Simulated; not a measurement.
## Pb_Si in SiO2 (P3_121), charge 0

Wanted: the geometry of Pb_Si at charge 0 in SiO2 (P3_121), and the states that it brings. We take a cell of 72 host atoms with 1 Si taken out and 1 Pb put in.

Program: an electronic-structure code. Level of theory: plane-wave PAW DFT, r2SCAN; relaxation and single points of a defect supercell. Results are calculated unless marked as measured.

## Step 1: Starting point

The cell holds 72 atoms: 23 Si, 48 O and 1 Pb. Cell: a = 9.842 Å, b = 9.842 Å, c = 10.833 Å, α = 90.0°, β = 90.0°, γ = 120.0°. It derives from SiO2 (space group P3_121). Nearest the centre at fractional (0.266, 0.266, 0.500): Pb10 at 0.00 Å, O9 at 1.61 Å, O14 at 1.61 Å, O16 at 1.62 Å, O4 at 1.62 Å, Si30 at 3.06 Å, Si38 at 3.06 Å, Si12 at 3.06 Å.

The host's dielectric constants go in as inputs: (2.49, 2.49, 2.52) for the electrons alone, (4.64, 4.64, 4.86) with the ions, computed on the host (DFPT, PBEsol, on the r2SCAN cell), and a cell off the functional's own equilibrium shifts the ionic part.

The cell's shortest repeat is 9.8 Å.

## Step 2: Geometry, r2SCAN

Random displacements of about 0.05 Å break the site symmetry at the start, so that the relaxation can reach a distorted minimum if there is one. Forces are taken at one point at (¼, ¼, ¼).

Contents of q0.relax/input.yaml:

```yaml
crystal:
  lattice:
    - [9.84220413, 0.0, 0.0]
    - [-4.92110207, 8.52359881, 0.0]
    - [0.0, 0.0, 10.83306953]
  atoms:
    - { symbol: Si, position: [0.26551436, 0.26551436, 0.0] }
    - { symbol: Si, position: [0.0, 0.23448564, 0.33333333] }
    - { symbol: Si, position: [0.23448564, 0.0, 0.16666667] }
    - { symbol: O, position: [0.13451903, 0.2066065, 0.39229212] }
    - { symbol: O, position: [0.2933935, 0.42791253, 0.05895878] }
    - { symbol: O, position: [0.07208747, 0.36548097, 0.22562545] }
    - { symbol: O, position: [0.2066065, 0.13451903, 0.10770788] }
    - { symbol: O, position: [0.36548097, 0.07208747, 0.27437455] }
    - { symbol: O, position: [0.42791253, 0.2933935, 0.44104122] }
    - { symbol: Pb, position: [0.26551436, 0.26551436, 0.5] }
    - { symbol: Si, position: [0.0, 0.23448564, 0.83333333] }
    - { symbol: Si, position: [0.23448564, 0.0, 0.66666667] }
    - { symbol: O, position: [0.13451903, 0.2066065, 0.89229212] }
    - { symbol: O, position: [0.2933935, 0.42791253, 0.55895878] }
    - { symbol: O, position: [0.07208747, 0.36548097, 0.72562545] }
    - { symbol: O, position: [0.2066065, 0.13451903, 0.60770788] }
    - { symbol: O, position: [0.36548097, 0.07208747, 0.77437455] }
    - { symbol: O, position: [0.42791253, 0.2933935, 0.94104122] }
    - { symbol: Si, position: [0.26551436, 0.76551436, 0.0] }
    - { symbol: Si, position: [0.0, 0.73448564, 0.33333333] }
    - { symbol: Si, position: [0.23448564, 0.5, 0.16666667] }
    - { symbol: O, position: [0.13451903, 0.7066065, 0.39229212] }
    - { symbol: O, position: [0.2933935, 0.92791253, 0.05895878] }
    - { symbol: O, position: [0.07208747, 0.86548097, 0.22562545] }
    - { symbol: O, position: [0.2066065, 0.63451903, 0.10770788] }
    - { symbol: O, position: [0.36548097, 0.57208747, 0.27437455] }
    - { symbol: O, position: [0.42791253, 0.7933935, 0.44104122] }
    - { symbol: Si, position: [0.26551436, 0.76551436, 0.5] }
    - { symbol: Si, position: [0.0, 0.73448564, 0.83333333] }
    - { symbol: Si, position: [0.23448564, 0.5, 0.66666667] }
    - { symbol: O, position: [0.13451903, 0.7066065, 0.89229212] }
    - { symbol: O, position: [0.2933935, 0.92791253, 0.55895878] }
    - { symbol: O, position: [0.07208747, 0.86548097, 0.72562545] }
    - { symbol: O, position: [0.2066065, 0.63451903, 0.60770788] }
    - { symbol: O, position: [0.36548097, 0.57208747, 0.77437455] }
    - { symbol: O, position: [0.42791253, 0.7933935, 0.94104122] }
    - { symbol: Si, position: [0.76551436, 0.26551436, 0.0] }
    - { symbol: Si, position: [0.5, 0.23448564, 0.33333333] }
    - { symbol: Si, position: [0.73448564, 0.0, 0.16666667] }
    - { symbol: O, position: [0.63451903, 0.2066065, 0.39229212] }
    - { symbol: O, position: [0.7933935, 0.42791253, 0.05895878] }
    - { symbol: O, position: [0.57208747, 0.36548097, 0.22562545] }
    - { symbol: O, position: [0.7066065, 0.13451903, 0.10770788] }
    - { symbol: O, position: [0.86548097, 0.07208747, 0.27437455] }
    - { symbol: O, position: [0.92791253, 0.2933935, 0.44104122] }
    - { symbol: Si, position: [0.76551436, 0.26551436, 0.5] }
    - { symbol: Si, position: [0.5, 0.23448564, 0.83333333] }
    - { symbol: Si, position: [0.73448564, 0.0, 0.66666667] }
    - { symbol: O, position: [0.63451903, 0.2066065, 0.89229212] }
    - { symbol: O, position: [0.7933935, 0.42791253, 0.55895878] }
    - { symbol: O, position: [0.57208747, 0.36548097, 0.72562545] }
    - { symbol: O, position: [0.7066065, 0.13451903, 0.60770788] }
    - { symbol: O, position: [0.86548097, 0.07208747, 0.77437455] }
    - { symbol: O, position: [0.92791253, 0.2933935, 0.94104122] }
    - { symbol: Si, position: [0.76551436, 0.76551436, 0.0] }
    - { symbol: Si, position: [0.5, 0.73448564, 0.33333333] }
    - { symbol: Si, position: [0.73448564, 0.5, 0.16666667] }
    - { symbol: O, position: [0.63451903, 0.7066065, 0.39229212] }
    - { symbol: O, position: [0.7933935, 0.92791253, 0.05895878] }
    - { symbol: O, position: [0.57208747, 0.86548097, 0.22562545] }
    - { symbol: O, position: [0.7066065, 0.63451903, 0.10770788] }
    - { symbol: O, position: [0.86548097, 0.57208747, 0.27437455] }
    - { symbol: O, position: [0.92791253, 0.7933935, 0.44104122] }
    - { symbol: Si, position: [0.76551436, 0.76551436, 0.5] }
    - { symbol: Si, position: [0.5, 0.73448564, 0.83333333] }
    - { symbol: Si, position: [0.73448564, 0.5, 0.66666667] }
    - { symbol: O, position: [0.63451903, 0.7066065, 0.89229212] }
    - { symbol: O, position: [0.7933935, 0.92791253, 0.55895878] }
    - { symbol: O, position: [0.57208747, 0.86548097, 0.72562545] }
    - { symbol: O, position: [0.7066065, 0.63451903, 0.60770788] }
    - { symbol: O, position: [0.86548097, 0.57208747, 0.77437455] }
    - { symbol: O, position: [0.92791253, 0.7933935, 0.94104122] }
  host:
    repeats: [2, 2, 2]
    atoms:
      - { symbol: Si, position: [0.53102872, 0.53102872, 0.0] }
      - { symbol: Si, position: [0.0, 0.46897128, 0.66666667] }
      # ... 7 more atoms of the perfect host
basis:
  ecutwfc: 500
  xc_grid: 2
hamiltonian:
  xc: r2scan
  pseudopotentials: { kind: paw, paw: { folder: soft_1 } }
kpoints:
  mp_grid: { grid: [1, 1, 1], shift: [0.25, 0.25, 0.25] }
scf:
  occupations: { method: fixed }
  max_iter: 60
output:
  forces: true
  charged_corrections:
    epsilon: [2.49, 2.49, 2.52]
    static_epsilon: [4.64, 4.64, 4.86]
    defect_position: [0.265514, 0.265514, 0.5]
relax:
  f_tol: 0.02
  max_steps: 80
  random_displacement: { amplitude: 0.05, seed: 9823 }
checkpoint:
  write: "../q0.relax.run"
  compress: false
  write_wavefunctions: true
  write_every: 100000
```

Started as:

```sh
$ dft run input.yaml --threads 4 --pin off --max-ram 15073MiB --backend cpu --events-out ev --progress --plain --runs-dir out
```

Numbers of over 12 decimals in the logs are rounded to 6 here.

Output:

```text
[... repeated set-up lines and file paths are left out, and long positions are rounded to six places ...]
Engine: dft, aarch64-unknown-linux-gnu
Pseudopotentials: kind: paw
Pseudopotential: Si, paw, valence charge 4, recommended cutoff 500 eV (meta_gga), soft_1/Si.paw
Pseudopotential: O, paw, valence charge 6, recommended cutoff 500 eV (meta_gga), soft_1/O.paw
Pseudopotential: Pb, paw, valence charge 14, recommended cutoff 500 eV (meta_gga), soft_1/Pb.paw
Functional definition: r2SCAN
  parameter k0 = 0.174
  parameter k1 = 0.065
  parameter a1 = 4.9479
  exchange = r2scan_x(k0 = k0, k1 = k1, a1 = a1)
  correlation = r2scan_c
Crystal: 72 atoms, lattice volume = 908.797 Å³
Basis set: ecut = 500 eV, 23025 PW (Γ), exchange–correlation on 144×144×160 points (8 copies of the dense FFT grid, shifted against one another)
Bands: 269, of which v1, the nominal top of the filled ones, is band 197 counted from 1 (196 counted from 0)
Symmetry: 1 space group operations
k-points: 1
Non-local potential: Si, projectors of the file, l = 0: 2, l = 1: 2, l = 2: 1
Non-local potential: O, projectors of the file, l = 0: 2, l = 1: 2, l = 2: 1
Non-local potential: Pb, projectors of the file, l = 0: 2, l = 1: 2, l = 2: 2, l = 3: 1
PAW form: soft (Blöchl's): semilocal exchange-correlation on the pseudo side does not see the compensation charge
PAW frozen core: Si, regenerated for the run's functional (the file was generated under x = pbe(κ = 0.804, μ = 0.219515), c = pbe(β = 0.066725))
PAW frozen core: O, regenerated for the run's functional (the file was generated under x = pbe(κ = 0.804, μ = 0.219515), c = pbe(β = 0.066725))
PAW frozen core: Pb, regenerated for the run's functional (the file was generated under x = pbe(κ = 0.804, μ = 0.219515), c = pbe(β = 0.066725))
PAW one-centre angular grid: Si, 302 points (default); XC on 160 Gauss nodes
PAW one-centre angular grid: O, 302 points (default); XC on 160 Gauss nodes
PAW one-centre angular grid: Pb, 590 points (default); XC on 160 Gauss nodes
Initial density: superposition of atomic densities (chi_scale 0.1, normalization cell, long waves kept (reshape's long-wave potential 0.14 eV rms))
Initial wavefunctions: pseudopotential atomic-orbital guess
Functional: x = r2scan, c = r2scan; τ floored in thin density (d = 2e-4 eV/Å³)
SCF iter   1: F=—  HF=-54011.151972 eV  |F-HF|=—  |Δ(HF+E_count)|=         —  Δρ=1.34e-1  dr2=1.49e2  dr2_τ=1.76e1  ethr=3.10e-3  ⟨swp⟩=5.0  Hψ=1011  notcnv=0  defer=70
preconditioner: auto → Resta (q_TF=auto, 2.374 Å⁻¹)  ε∞=2.6  [insulator: Δε(μ)=7.662 eV  Ē_g=19.534 eV  n_scr=212 (ndim 8)  ℏωp=24.4 eV  f_vac=0.004  ε∞_Penn≈2.6]
SCF iter   2: F=—  HF=-53976.298289 eV  |F-HF|=—  |Δ(HF+E_count)|=    3.49e1  Δρ=4.47e-2  dr2=9.15e0  dr2_τ=2.99e0  ethr=3.10e-3  ⟨swp⟩=4.0  Hψ=632  notcnv=0  defer=70
SCF iter   3: F=—  HF=-53979.307351 eV  |F-HF|=—  |Δ(HF+E_count)|=    3.01e0  Δρ=2.19e-2  dr2=2.44e0  dr2_τ=1.68e-1  ethr=2.32e-3  ⟨swp⟩=3.0  Hψ=430  notcnv=0  defer=70
SCF iter   4: F=—  HF=-53979.788623 eV  |F-HF|=—  |Δ(HF+E_count)|=   4.81e-1  Δρ=3.02e-3  dr2=4.99e-2  dr2_τ=7.16e-3  ethr=6.18e-4  ⟨swp⟩=3.0  Hψ=405  notcnv=0  defer=70
SCF iter   5: F=—  HF=-53979.794681 eV  |F-HF|=—  |Δ(HF+E_count)|=   6.06e-3  Δρ=1.37e-3  dr2=1.20e-2  dr2_τ=1.64e-3  ethr=1.27e-5  ⟨swp⟩=4.0  Hψ=580  notcnv=0  defer=70
SCF iter   6: F=—  HF=-53979.793988 eV  |F-HF|=—  |Δ(HF+E_count)|=   6.93e-4  Δρ=2.93e-4  dr2=7.30e-4  dr2_τ=5.44e-5  ethr=3.03e-6  ⟨swp⟩=3.0  Hψ=499  notcnv=0  defer=70
SCF iter   7: F=—  HF=-53979.794835 eV  |F-HF|=—  |Δ(HF+E_count)|=   8.47e-4  Δρ=1.37e-4  dr2=1.28e-4  dr2_τ=1.20e-5  ethr=1.85e-7  ⟨swp⟩=3.0  Hψ=502  notcnv=0  defer=70
SCF iter   8: F=—  HF=-53979.794827 eV  |F-HF|=—  |Δ(HF+E_count)|=   7.40e-6  Δρ=4.12e-5  dr2=1.26e-5  dr2_τ=1.13e-6  ethr=3.25e-8  ⟨swp⟩=2.0  Hψ=400  notcnv=0  defer=70
SCF iter   9: F=-53979.794828 eV  HF=-53979.794828 eV  |F-HF|=2.64e-7  |Δ(HF+E_count)|=   2.45e-7  Δρ=1.10e-5  dr2=7.64e-7  dr2_τ=9.28e-8  ethr=2.54e-9  ⟨swp⟩=7.0  Hψ=1113  notcnv=0
SCF 1 converged in 9 iterations: F = -53979.794828 eV  dr2 = 7.64e-7
  greatest PAW one-centre occupation: 0.989 electrons in one spin orbital (limit 2), on the Pb atom at site 9 (counted from 0), in its partial waves of l = 2
relax step   1: F+E_penalty+E_count = -53979.79482785 eV  Δ(F+E_penalty+E_count) = +0.000e0 eV  max|allowed force component| = 2.597e1 eV/Å  Δτ_max = 0.0000 Å  (9 SCF iters, dr2 threshold 1.00e-5 eV, accepted)
[... the SCF cycles and remarks between the steps are left out from here to the last step ...]
relax step   2: F+E_penalty+E_count = -53993.43784195 eV  Δ(F+E_penalty+E_count) = -1.364e1 eV  max|allowed force component| = 6.103e0 eV/Å  Δτ_max = 0.1969 Å  (6 SCF iters, dr2 threshold 1.00e-4 eV, accepted)
relax step   3: F+E_penalty+E_count = -53996.86433143 eV  Δ(F+E_penalty+E_count) = -3.426e0 eV  max|allowed force component| = 3.475e0 eV/Å  Δτ_max = 0.2000 Å  (6 SCF iters, dr2 threshold 1.00e-4 eV, accepted)
relax step   4: F+E_penalty+E_count = -53998.07128142 eV  Δ(F+E_penalty+E_count) = -1.207e0 eV  max|allowed force component| = 7.917e-1 eV/Å  Δτ_max = 0.1994 Å  (6 SCF iters, dr2 threshold 1.00e-4 eV, accepted)
relax step   5: F+E_penalty+E_count = -53998.22817587 eV  Δ(F+E_penalty+E_count) = -1.569e-1 eV  max|allowed force component| = 1.382e-1 eV/Å  Δτ_max = 0.1135 Å  (7 SCF iters, dr2 threshold 3.92e-5 eV, accepted)
relax step   6: F+E_penalty+E_count = -53998.24581802 eV  Δ(F+E_penalty+E_count) = -1.764e-2 eV  max|allowed force component| = 7.699e-2 eV/Å  Δτ_max = 0.1694 Å  (9 SCF iters, dr2 threshold 1.19e-6 eV, accepted)
relax step   7: F+E_penalty+E_count = -53998.25156009 eV  Δ(F+E_penalty+E_count) = -5.742e-3 eV  max|allowed force component| = 2.746e-2 eV/Å  Δτ_max = 0.0469 Å  (9 SCF iters, accepted)
SCF iter   1: F=—  HF=-53998.250513 eV  |F-HF|=—  |Δ(HF+E_count)|=         —  Δρ=4.12e-4  dr2=1.01e-3  dr2_τ=1.30e-2  ethr=2.55e-6  ⟨swp⟩=5.0  Hψ=536  notcnv=0  defer=70
SCF iter   2: F=—  HF=-53998.251232 eV  |F-HF|=—  |Δ(HF+E_count)|=   7.19e-4  Δρ=2.43e-4  dr2=3.84e-4  dr2_τ=1.78e-5  ethr=2.57e-7  ⟨swp⟩=2.0  Hψ=469  notcnv=0  defer=70
SCF iter   3: F=—  HF=-53998.251199 eV  |F-HF|=—  |Δ(HF+E_count)|=   3.26e-5  Δρ=1.49e-4  dr2=1.50e-4  dr2_τ=2.20e-5  ethr=9.76e-8  ⟨swp⟩=2.0  Hψ=388  notcnv=0  defer=68
SCF iter   4: F=—  HF=-53998.251170 eV  |F-HF|=—  |Δ(HF+E_count)|=   2.92e-5  Δρ=3.93e-5  dr2=7.12e-6  dr2_τ=9.96e-7  ethr=3.81e-8  ⟨swp⟩=2.0  Hψ=375  notcnv=0  defer=68
SCF iter   5: F=—  HF=-53998.251906 eV  |F-HF|=—  |Δ(HF+E_count)|=   7.36e-4  Δρ=1.18e-5  dr2=7.91e-7  dr2_τ=7.49e-8  ethr=1.81e-9  ⟨swp⟩=2.0  Hψ=351  notcnv=0  defer=68
SCF iter   6: F=—  HF=-53998.251906 eV  |F-HF|=—  |Δ(HF+E_count)|=   5.38e-7  Δρ=5.37e-6  dr2=2.04e-7  dr2_τ=2.36e-8  ethr=2.01e-10  ⟨swp⟩=2.0  Hψ=397  notcnv=0  defer=68
SCF iter   7: F=-53998.251906 eV  HF=-53998.251906 eV  |F-HF|=4.26e-9  |Δ(HF+E_count)|=   4.33e-8  Δρ=1.62e-6  dr2=1.88e-8  dr2_τ=1.46e-9  ethr=2.54e-11  ⟨swp⟩=5.0  Hψ=815  notcnv=0
SCF 8 converged in 7 iterations: F = -53998.251906 eV  dr2 = 1.88e-8
relax step   8: F+E_penalty+E_count = -53998.25190631 eV  Δ(F+E_penalty+E_count) = -3.462e-4 eV  max|allowed force component| = 4.662e-3 eV/Å  Δτ_max = 0.0085 Å  (7 SCF iters, accepted)
NSCF: frozen V_eff on 1 k-points
the band table was solved once a step of the walk had ended and its energy, with any forces and stress, was formed, with the checks that follow a solve (1465 applications of the Hamiltonian). They found nothing against the state; [...]
iter 1 solved again at ethr=4.77e-12 eV; its pass at ethr=3.10e-3 eV (dr2=1.88e-8 eV) is discarded
SCF iter   1: F=—  HF=-53998.251906 eV  |F-HF|=—  |Δ(HF+E_count)|=         —  Δρ=1.61e-6  dr2=1.88e-8  dr2_τ=1.46e-9  ethr=4.77e-12  ⟨swp⟩=1.0  Hψ=749  notcnv=0
SCF iter   2: F=-53998.251906 eV  HF=-53998.251906 eV  |F-HF|=1.05e-9  |Δ(HF+E_count)|=  2.40e-10  Δρ=7.49e-7  dr2=4.47e-9  dr2_τ=3.03e-10  ethr=4.77e-12  ⟨swp⟩=3.0  Hψ=644  notcnv=0
SCF 9 converged in 2 iterations: F = -53998.251906 eV  dr2 = 4.47e-9
NSCF: frozen V_eff on 1 k-points
the band table was solved once a step of the walk had ended and its energy, with any forces and stress, was formed, with the checks that follow a solve (941 applications of the Hamiltonian). They found nothing against the state; [...]
SCF converged after 2 iterations
Free energy (F): -53998.251906 eV
Harris-Foulkes:  -53998.251906 eV  (|F-HF|=1.05e-9)
Internal energy: -53998.251906 eV  (E = F + TS)
E sigma→0 (E₀):  -53998.251906 eV
Fermi energy:    2.294012 eV
--- Per-component energies (eV) ---
  E_band       = -1938.975374
  E_kinetic    = 9645.723849
  E_local      = -24415.541281  (includes V_loc(G=0)·N_el)
  E_nonlocal   = 3285.355589
  E_hartree    = 9013.935459
  E_xc         = -4854.464071
  E_vxc        = -6311.863876  (∫ρ·V_xc dr)
  E_paw        = -30319.868552  (= ΣΔE_a)
  E_vpaw       = -2566.859761  (= ΣTr[D̂ρ^β])
  E_aug_tail   = 0.013498  (compensation charges beyond the density's cutoff)
  E_vtau       = 396.325783  (kinetic-family band-sum trace: ∫τ·v_τ [+ j·A + Jᵃ·Aᵃ] dr)
  E_ewald      = -16351.080564
  E_core_change = -2.325833  (= ΣΔE_core)
  E_smearing   = -0.000000  (= −TS)
  E_closure    = -0.000000  (closes the sum)
  Σ components = -53998.251906   (vs F -53998.251906, Δ=0.00e0)
--- Forces (eV/Å), atoms counted from 1 ---
  atom   1  Si    -0.00055625     0.00019537    -0.00011998
  atom   2  Si    -0.00378950     0.00043102     0.00122867
  [... 1 atom left out ...]
  atom   4  O      0.00301950     0.00053197     0.00058015
  [... 4 atoms left out ...]
  atom   9  O      0.00142407    -0.00071078    -0.00150692
  atom  10  Pb    -0.00319873    -0.00440239     0.00154610
  [... 1 atom left out ...]
  atom  12  Si    -0.00084647    -0.00358633     0.00119340
  [... 1 atom left out ...]
  atom  14  O     -0.00212579     0.00063459     0.00257179
  [... 1 atom left out ...]
  atom  16  O      0.00072563     0.00390237    -0.00090151
  [... 13 atoms left out ...]
  atom  30  Si     0.00198010    -0.00134119    -0.00468982
  [... 1 atom left out ...]
  atom  32  O      0.00146542     0.00000714    -0.00260984
  [... 5 atoms left out ...]
  atom  38  Si    -0.00015242     0.00044263     0.00105012
  [... 34 atoms left out ...]
  max |Σ_I F_I| component: 2.31e-4 eV/Å
--- Band table (eV) ---
  k-point 0: bands = ["-17.8844", "-17.7584", "-17.6982", "-17.6641", [... 261 left out ...] "15.0752", "15.1183", "15.1826", "15.2641"]
--- Relaxed structure (8 steps of the walk, 8 accepted, 0 SCFs on fresh bases) ---
  F+E_penalty+E_count = -53998.25190631 eV   max|allowed force component| = 4.662e-3 eV/Å
  atoms:
    - { symbol: Si, position: [0.272461, 0.272461, -3.7715487205868355e-5] }
    - { symbol: Si, position: [-0.003308, 0.225215, 0.321878] }
    [... 1 atom left out ...]
    - { symbol: O, position: [0.131807, 0.184157, 0.355863] }
    [... 4 atoms left out ...]
    - { symbol: O, position: [0.489567, 0.310151, 0.446492] }
    - { symbol: Pb, position: [0.281130, 0.281182, 0.499922] }
    [... 1 atom left out ...]
    - { symbol: Si, position: [0.225143, -0.003302, 0.677962] }
    [... 1 atom left out ...]
    - { symbol: O, position: [0.310232, 0.489596, 0.553562] }
    [... 1 atom left out ...]
    - { symbol: O, position: [0.183986, 0.131719, 0.643898] }
    [... 13 atoms left out ...]
    - { symbol: Si, position: [0.231156, 0.522721, 0.672105] }
    [... 1 atom left out ...]
    - { symbol: O, position: [0.285025, 0.944831, 0.555901] }
    [... 5 atoms left out ...]
    - { symbol: Si, position: [0.522732, 0.231202, 0.327893] }
    [... 34 atoms left out ...]
```

Elapsed: 3.3 min, on 4 threads of Arm Neoverse V1, shared host; peak memory 2.2 GiB; 12 min of CPU time.

The steps of the relaxation:

| step | energy less that of the first step (eV) | largest force component (eV/Å) |
| --- | --- | --- |
| 1 | 0.0000 | 25.9722 |
| 2 | -13.6430 | 6.1027 |
| 3 | -17.0695 | 3.4751 |
| 4 | -18.2765 | 0.7917 |
| 5 | -18.4333 | 0.1382 |
| 6 | -18.4510 | 0.0770 |
| 7 | -18.4567 | 0.0275 |
| 8 | -18.4571 | 0.0047 |

The atoms that moved most (Å, from the sites as typed, ahead of the random displacement):

| atom | dx | dy | dz | length |
| --- | --- | --- | --- | --- |
| O9 | 0.525 | 0.143 | 0.059 | 0.547 |
| O14 | -0.138 | 0.526 | -0.058 | 0.547 |
| O4 | 0.084 | -0.191 | -0.394 | 0.446 |
| O16 | -0.209 | -0.023 | 0.392 | 0.445 |
| O40 | 0.289 | -0.042 | -0.167 | 0.336 |
| O34 | -0.181 | 0.228 | 0.168 | 0.336 |
| Si30 | -0.144 | 0.194 | 0.059 | 0.249 |
| Si38 | 0.240 | -0.028 | -0.058 | 0.249 |

The largest force component ends at 0.0047 eV/Å, within the tolerance of 0.02 eV/Å. The energy fell by 18.46 eV, counted from the randomly displaced start.

Neighbours of Pb10 at the end:

| atom | distance (Å) |
| --- | --- |
| O14 | 2.010 |
| O9 | 2.010 |
| O4 | 2.026 |
| O16 | 2.026 |
| Si2 | 3.212 |
| Si12 | 3.213 |
| Si38 | 3.246 |
| Si30 | 3.247 |

(Continued in part 2 of 2.)

[Logs are printed without paths, hosts, clocks, repeated set-up lines and the standing remarks that a program may print on its own settings, such as how far it seeks lower states.]

[Hosts, paths, dates, database ids (printed as entryN), source tags and the programs' standing remarks are cut or masked in the printed files.]

[A defect's name tells the site on which it was built; relaxed atoms can leave that site.]

[For some hosts the program warned that the k-mesh of the response run may be too coarse for force constants and the static dielectric constant; such warnings are not shown here.]
